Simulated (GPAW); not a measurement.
# O K ELNES/XANES of IrO2 (Pa-3) from DFT, part 4 of 4

How does the O K edge of IrO2 (Pa-3) move when the bonds are compressed or stretched?

GPAW 26.7.0; X-ray absorption from dipole matrix elements to empty bands, plane-wave PAW LDA.

So far. Step 8 (Spectrum with XCH, O atom 5): Against the first run the r.m.s. difference is 12 %. A shift of +0.2 eV leaves 4 %. The highest intensity below 16 eV goes from 3.1 eV (2.98) to 3.2 eV (2.96). Step 10 (Spectrum with XCH, O atom 5): The scaled spectrum changes by 12 % r.m.s. The highest intensity below 16 eV goes from 3.1 eV (2.98) to 2.9 eV (2.99).

## Step 12: Spectrum with XCH, O atom 5

Shorter bonds are expected to push antibonding states and scattering resonances up, and longer ones down; the cell is scaled to test that.

Changed against the first core-hole run: volume scale from 1 to 1.06.

Contents of xas.py:

```python
import numpy as np
from ase import Atoms
from ase.parallel import parprint, paropen
from gpaw import GPAW, PW, FermiDirac, Mixer, MixerDif, setup_paths
from gpaw.test import gen
setup_paths.insert(0, '.')
gen('O', name='fch1s', xcname='LDA', corehole=(1, 0, 1), write_xml=True)
from gpaw.mpi import world
world.barrier()

atoms = Atoms('Ir4O8',
    cell=[[4.99954359, 0, 0],
     [0, 4.99954359, 0],
     [0, 0, 4.99954359]],
    scaled_positions=[[0, 0, 0],
     [0, 0.5, 0.5],
     [0.5, 0, 0.5],
     [0.5, 0.5, 0],
     [0.34986536, 0.34986536, 0.34986536],
     [0.65013464, 0.84986536, 0.15013464],
     [0.15013464, 0.65013464, 0.84986536],
     [0.84986536, 0.15013464, 0.65013464],
     [0.65013464, 0.65013464, 0.65013464],
     [0.34986536, 0.15013464, 0.84986536],
     [0.84986536, 0.34986536, 0.15013464],
     [0.15013464, 0.84986536, 0.34986536]],
    pbc=True)
atoms.calc = calc = GPAW(legacy_gpaw=True, mode=PW(500, force_complex_dtype=True), xc='LDA', setups={4: 'fch1s'},
    kpts={'size': (5, 5, 5), 'gamma': True}, occupations=FermiDirac(0.1),
    charge=-1, mixer=Mixer(0.1, 5, 50), maxiter=150,
    convergence={'density': 0.0001, 'eigenstates': 1e-6}, txt='scf.txt')
energy = atoms.get_potential_energy() + calc.get_reference_energy()
ef = calc.get_fermi_level()
out = dict(energy=energy, fermi=ef, forces=atoms.get_forces().tolist())
parprint(f'all-electron energy {energy:.4f} eV, Fermi level {ef:.4f} eV')
ev = np.array([[calc.get_eigenvalues(k, s) for k in range(len(calc.get_ibz_k_points()))] for s in range(calc.get_number_of_spins())])
out['homo'], out['lumo'], out['counts'] = ev[ev < ef].max(), ev[ev > ef].min(), sorted(set((ev < ef).sum((0, 2)).tolist()))
out['filled'] = (ev[:, 0] < ef).sum(1).tolist()

from ase.units import Ha
from gpaw.xas import dipole_matrix_elements
nb = int(calc.get_number_of_electrons() / 2) + 97
top, nb = nb, nb + 8 + nb // 12
nscf = calc.fixed_density(kpts={'size': (7, 7, 7), 'gamma': True}, nbands=nb,
    convergence={'bands': top, 'eigenstates': 5e-3}, maxiter=60, txt='nscf.txt')
cell = atoms.cell.array
ops = [cell.T @ U.T @ np.linalg.inv(cell.T) for U in nscf.wfs.kd.symmetry.op_scc]
E = np.arange(-6, 34, 0.1)
fwhm = np.interp(E, [4, 25], [0.9, 3.5])
Y, X, zero, highest = 0, 0, 1e9, 1e9
for spin in range(nscf.get_number_of_spins()):
    wfs = nscf.wfs
    mine = wfs.bd.get_slice()  # this rank's bands
    A = dipole_matrix_elements(wfs.setups[4])
    eps = np.zeros((wfs.kd.nibzkpts, nb))
    d = np.zeros((3, A.shape[1], wfs.kd.nibzkpts, nb), complex)
    for kpt in wfs.kpt_u:
        if kpt.s == spin and 4 in kpt.P_ani:
            eps[kpt.k, mine] = kpt.eps_n * Ha
            d[:, :, kpt.k, mine] = (kpt.weight * wfs.nspins / 2) ** 0.5 * np.inner(A, kpt.P_ani[4])
    world.sum(eps)
    world.sum(d)
    T = np.einsum('amkn,bmkn->abkn', d, d.conj()).real
    T = sum(np.einsum('ai,ijkn,bj->abkn', R, T, R) for R in ops) / len(ops)
    empty = eps > ef
    zero, highest = min(zero, eps[empty].min()), min(highest, eps[:, top - 1].min())
    lines = [(eps, T, empty)] if spin == 0 else lines + [(eps, T, empty)]
for eps, T, empty in lines:
    f = np.einsum('aakn->akn', T).reshape(3, -1)
    x = eps.ravel() - zero
    w = np.interp(x, E, fwhm) / 2.35482
    g = np.exp(-0.5 * ((E[:, None] - x) / w) ** 2) / (w * (2 * np.pi) ** 0.5)
    Y = Y + (f * empty.ravel()) @ g.T
    X = X + (f * ~empty.ravel()) @ g.T
out.update(E=E.round(2).tolist(), xas=Y.tolist(), xes=X.tolist(), zero=zero, valid=highest - zero, nk=len(eps), nb=nb)
for i in range(0, len(E), 10):
    parprint(f'{E[i]:7.2f}', *(f'{v:10.3e}' for v in Y[:, i]))
import json
with paropen('out.json', 'w') as f:
    json.dump(out, f)
```

Started as:

```sh
$ OMP_NUM_THREADS=1 mpirun -n 4 gpaw python xas.py
```

Numbers of over 12 decimals in the logs are rounded to 6 here.

The log of the run:

```text
Input parameters:
  charge: -1
  convergence: {density: 0.0001,
                eigenstates: 1e-06}
  kpts: {gamma: True,
         size: (5, 5, 5)}
  maxiter: 150
  mixer: {backend: pulay,
          beta: 0.1,
          method: separate,
          nmaxold: 5,
          weight: 50}
  mode: {ecut: 500.0,
         force_complex_dtype: True,
         name: pw}
  occupations: {fixmagmom: False,
[...]
*p    :    -0.067100
*d    :     0.000000
--------------------------------

Diagonalizing with gridspacing h=0.050

state   all-electron     PAW
-------------------------------
2s:      -1.594915    -1.596334
2p:      -1.067100    -1.073375
*d:                   -0.060686
*f:                   -0.013559
-------------------------------
all-electron energy -1952635.1289 eV, Fermi level 8.7487 eV
[...]
32.00  6.031e-05  6.031e-05  6.031e-05
  33.00  6.463e-05  6.463e-05  6.463e-05
[key lines of the parts left out:]
Converged after 16 iterations.
Dipole moment: (-0.080483, -0.080483, -0.080483) |e|*Ang
Free energy:   -113.710479
Fermi level: 8.74868
```

The job ended after 97 s (4 MPI ranks of Intel Xeon 6975P-C (Granite Rapids), shared host; peak memory 0.51 GiB; 6.5 min of CPU time).

```
E (eV)  first run  this run
  -2.0       0.00      0.00
  -1.0       0.00      0.00
   0.0       0.09      0.14
   1.0       1.33      1.96
   2.0       1.51      1.53
   3.0       2.95      2.80
   4.0       0.75      0.25
   5.0       0.06      0.10
   6.0       0.19      0.31
   7.0       0.56      0.86
   8.0       1.32      1.58
   9.0       1.78      1.54
  10.0       1.58      1.42
  11.0       1.14      1.01
  12.0       0.95      0.99
  13.0       1.11      1.16
  14.0       1.09      1.07
  15.0       0.84      0.78
  16.0       0.67      0.69
  17.0       0.69      0.68
  18.0       0.62      0.54
  19.0       0.46      0.42
  20.0       0.41      0.45
  21.0       0.47      0.55
  22.0       0.59      0.67
  23.0       0.68      0.70
  24.0       0.67      0.65
  25.0       0.61      0.60
  26.0       0.58      0.62
  27.0       0.62      0.69
  28.0       0.69      0.77
  29.0       0.77      0.81
  30.0       0.80      0.82
  31.0       0.82      0.87
  32.0       0.86      0.95
```

Against the first run the r.m.s. difference is 22 %. A shift of -0.2 eV leaves 9 %. The highest intensity below 16 eV goes from 3.1 eV (2.98) to 2.8 eV (3.00).

The photon energy of the zero moves by -0.23 eV.

## Step 13: The volumes side by side

```
volume  nearest distance (Å)  shift of the zero (eV)  maximum 1 (eV above own zero)  maximum 2 (eV above own zero)  maximum 3 (eV above own zero)  maximum 4 (eV above own zero)
  0.94                 1.966                   +0.25                            1.8                            3.4                            9.6                           13.6
  0.97                 1.986                   +0.12                            1.6                            3.2                            9.3                           13.5
     1                 2.007                   +0.00                            1.5                            3.1                            9.0                           13.4
  1.03                 2.027                   -0.11                            1.3                            2.9                            8.7                           13.3
  1.06                 2.046                   -0.23                            1.2                            2.8                            8.4                           13.2
```

The curves, each shifted by its zero's change so that they share one photon-energy axis, counted from the zero at V × 1:

```
E (eV)  V × 0.94  V × 0.97  V × 1  V × 1.03  V × 1.06
  -2.0      0.00      0.00   0.00      0.00      0.00
  -1.0      0.00      0.00   0.00      0.00      0.01
   0.0      0.05      0.07   0.09      0.15      0.30
   1.0      0.25      0.66   1.33      1.94      2.15
   2.0      2.14      1.89   1.51      1.51      1.93
   3.0      1.82      2.47   2.95      2.83      2.18
   4.0      2.47      1.57   0.75      0.29      0.11
   5.0      0.20      0.07   0.06      0.09      0.13
   6.0      0.08      0.13   0.19      0.28      0.39
   7.0      0.27      0.39   0.56      0.78      1.04
   8.0      0.76      1.03   1.32      1.54      1.65
   9.0      1.60      1.77   1.78      1.66      1.50
  10.0      1.90      1.75   1.58      1.46      1.35
  11.0      1.46      1.29   1.14      1.02      0.95
  12.0      1.02      0.96   0.95      0.98      1.04
  13.0      1.03      1.06   1.11      1.14      1.17
  14.0      1.10      1.10   1.09      1.06      1.01
  15.0      0.95      0.90   0.84      0.78      0.74
  16.0      0.70      0.67   0.67      0.68      0.69
  17.0      0.65      0.68   0.69      0.69      0.66
  18.0      0.69      0.67   0.62      0.56      0.50
  19.0      0.58      0.51   0.46      0.43      0.42
  20.0      0.43      0.41   0.41      0.43      0.47
  21.0      0.40      0.43   0.47      0.52      0.58
  22.0      0.47      0.52   0.59      0.64      0.69
  23.0      0.58      0.63   0.68      0.70      0.70
  24.0      0.66      0.67   0.67      0.65      0.63
  25.0      0.65      0.63   0.61      0.59      0.59
  26.0      0.59      0.58   0.58      0.60      0.63
  27.0      0.56      0.58   0.62      0.66      0.71
  28.0      0.59      0.64   0.69      0.74      0.78
  29.0      0.66      0.72   0.77      0.80      0.81
  30.0      0.74      0.78   0.80      0.81      0.83
  31.0      0.79      0.80   0.82      0.84      0.88
  32.0      0.81      0.83   0.86      0.92      0.97
```

## Step 14: Summary of results

| Item | Value |
| --- | --- |
| absorber and edge | O K, atom 5 of the ground-state input (counted from 1) |
| surroundings | 3 Ir at 2.01 Å (trigonal planar, site symmetry 3) |
| highest intensity below 16 eV | 3.1 eV above the zero, height 2.98 |
| photon energy of the zero, with the added terms | 525.6 eV (raw 534.4 eV; LDA puts this hole about 4 eV below PBE, itself good to a few eV) |

From V × 0.94 to V × 1.06 the nearest distance grows by 0.080 Å and the zero moves by -0.47 eV. Above their own zero, the maxima move from 1.8 to 1.2 eV, from 3.4 to 2.8 eV, from 9.6 to 8.4 eV and from 13.6 to 13.2 eV. The O K edge of atom 5, with 3 Ir at 2.01 Å (trigonal planar, site symmetry 3), has its highest intensity of the first 16 eV at 3.1 eV above the zero, near 529 eV in photon energy (LDA puts this hole about 4 eV below PBE, itself good to a few eV), 3.0 times the mean level of the first 20 eV (Gaussian full width 0.9 eV up to 4 eV, rising linearly to 3.5 eV at 25 eV). The unit cell's mesh shows no gap over 0.35 eV. That is right for a metallic compound; for a small-gap or correlated insulator it would be the fault of the functional or of the assumed magnetic order, and the hole would be screened too well. The holes are only 4.9 Å apart, so the shape is probably not converged with cell size; no larger cell was run here. Lifetime broadening is put in by hand, and intensities beyond about 20 eV depend on it and on the partial waves; weight that the partial waves miss at high energy is lost. The structure is a computed Materials Project entry and may be a hypothetical form.

[Banner, clock and machine lines of the logs are left out without a mark of their own.]

[Logs are printed without paths, hosts, clocks, repeated set-up lines and the standing remarks that a program may print on its own settings, such as how far it seeks lower states.]

[Hosts, paths, dates, database ids (printed as entryN), source tags and the programs' standing remarks are cut or masked in the printed files.]

[Lists of maxima count a maximum above −3 eV only where it reaches 4 % of the highest in the window and stands out from its surroundings by 2 % of it (1.5 % where it reaches 55 %); shoulders and weaker maxima are passed over, and of the rest the first, up to two pre-edge ones and the few strongest are named.]
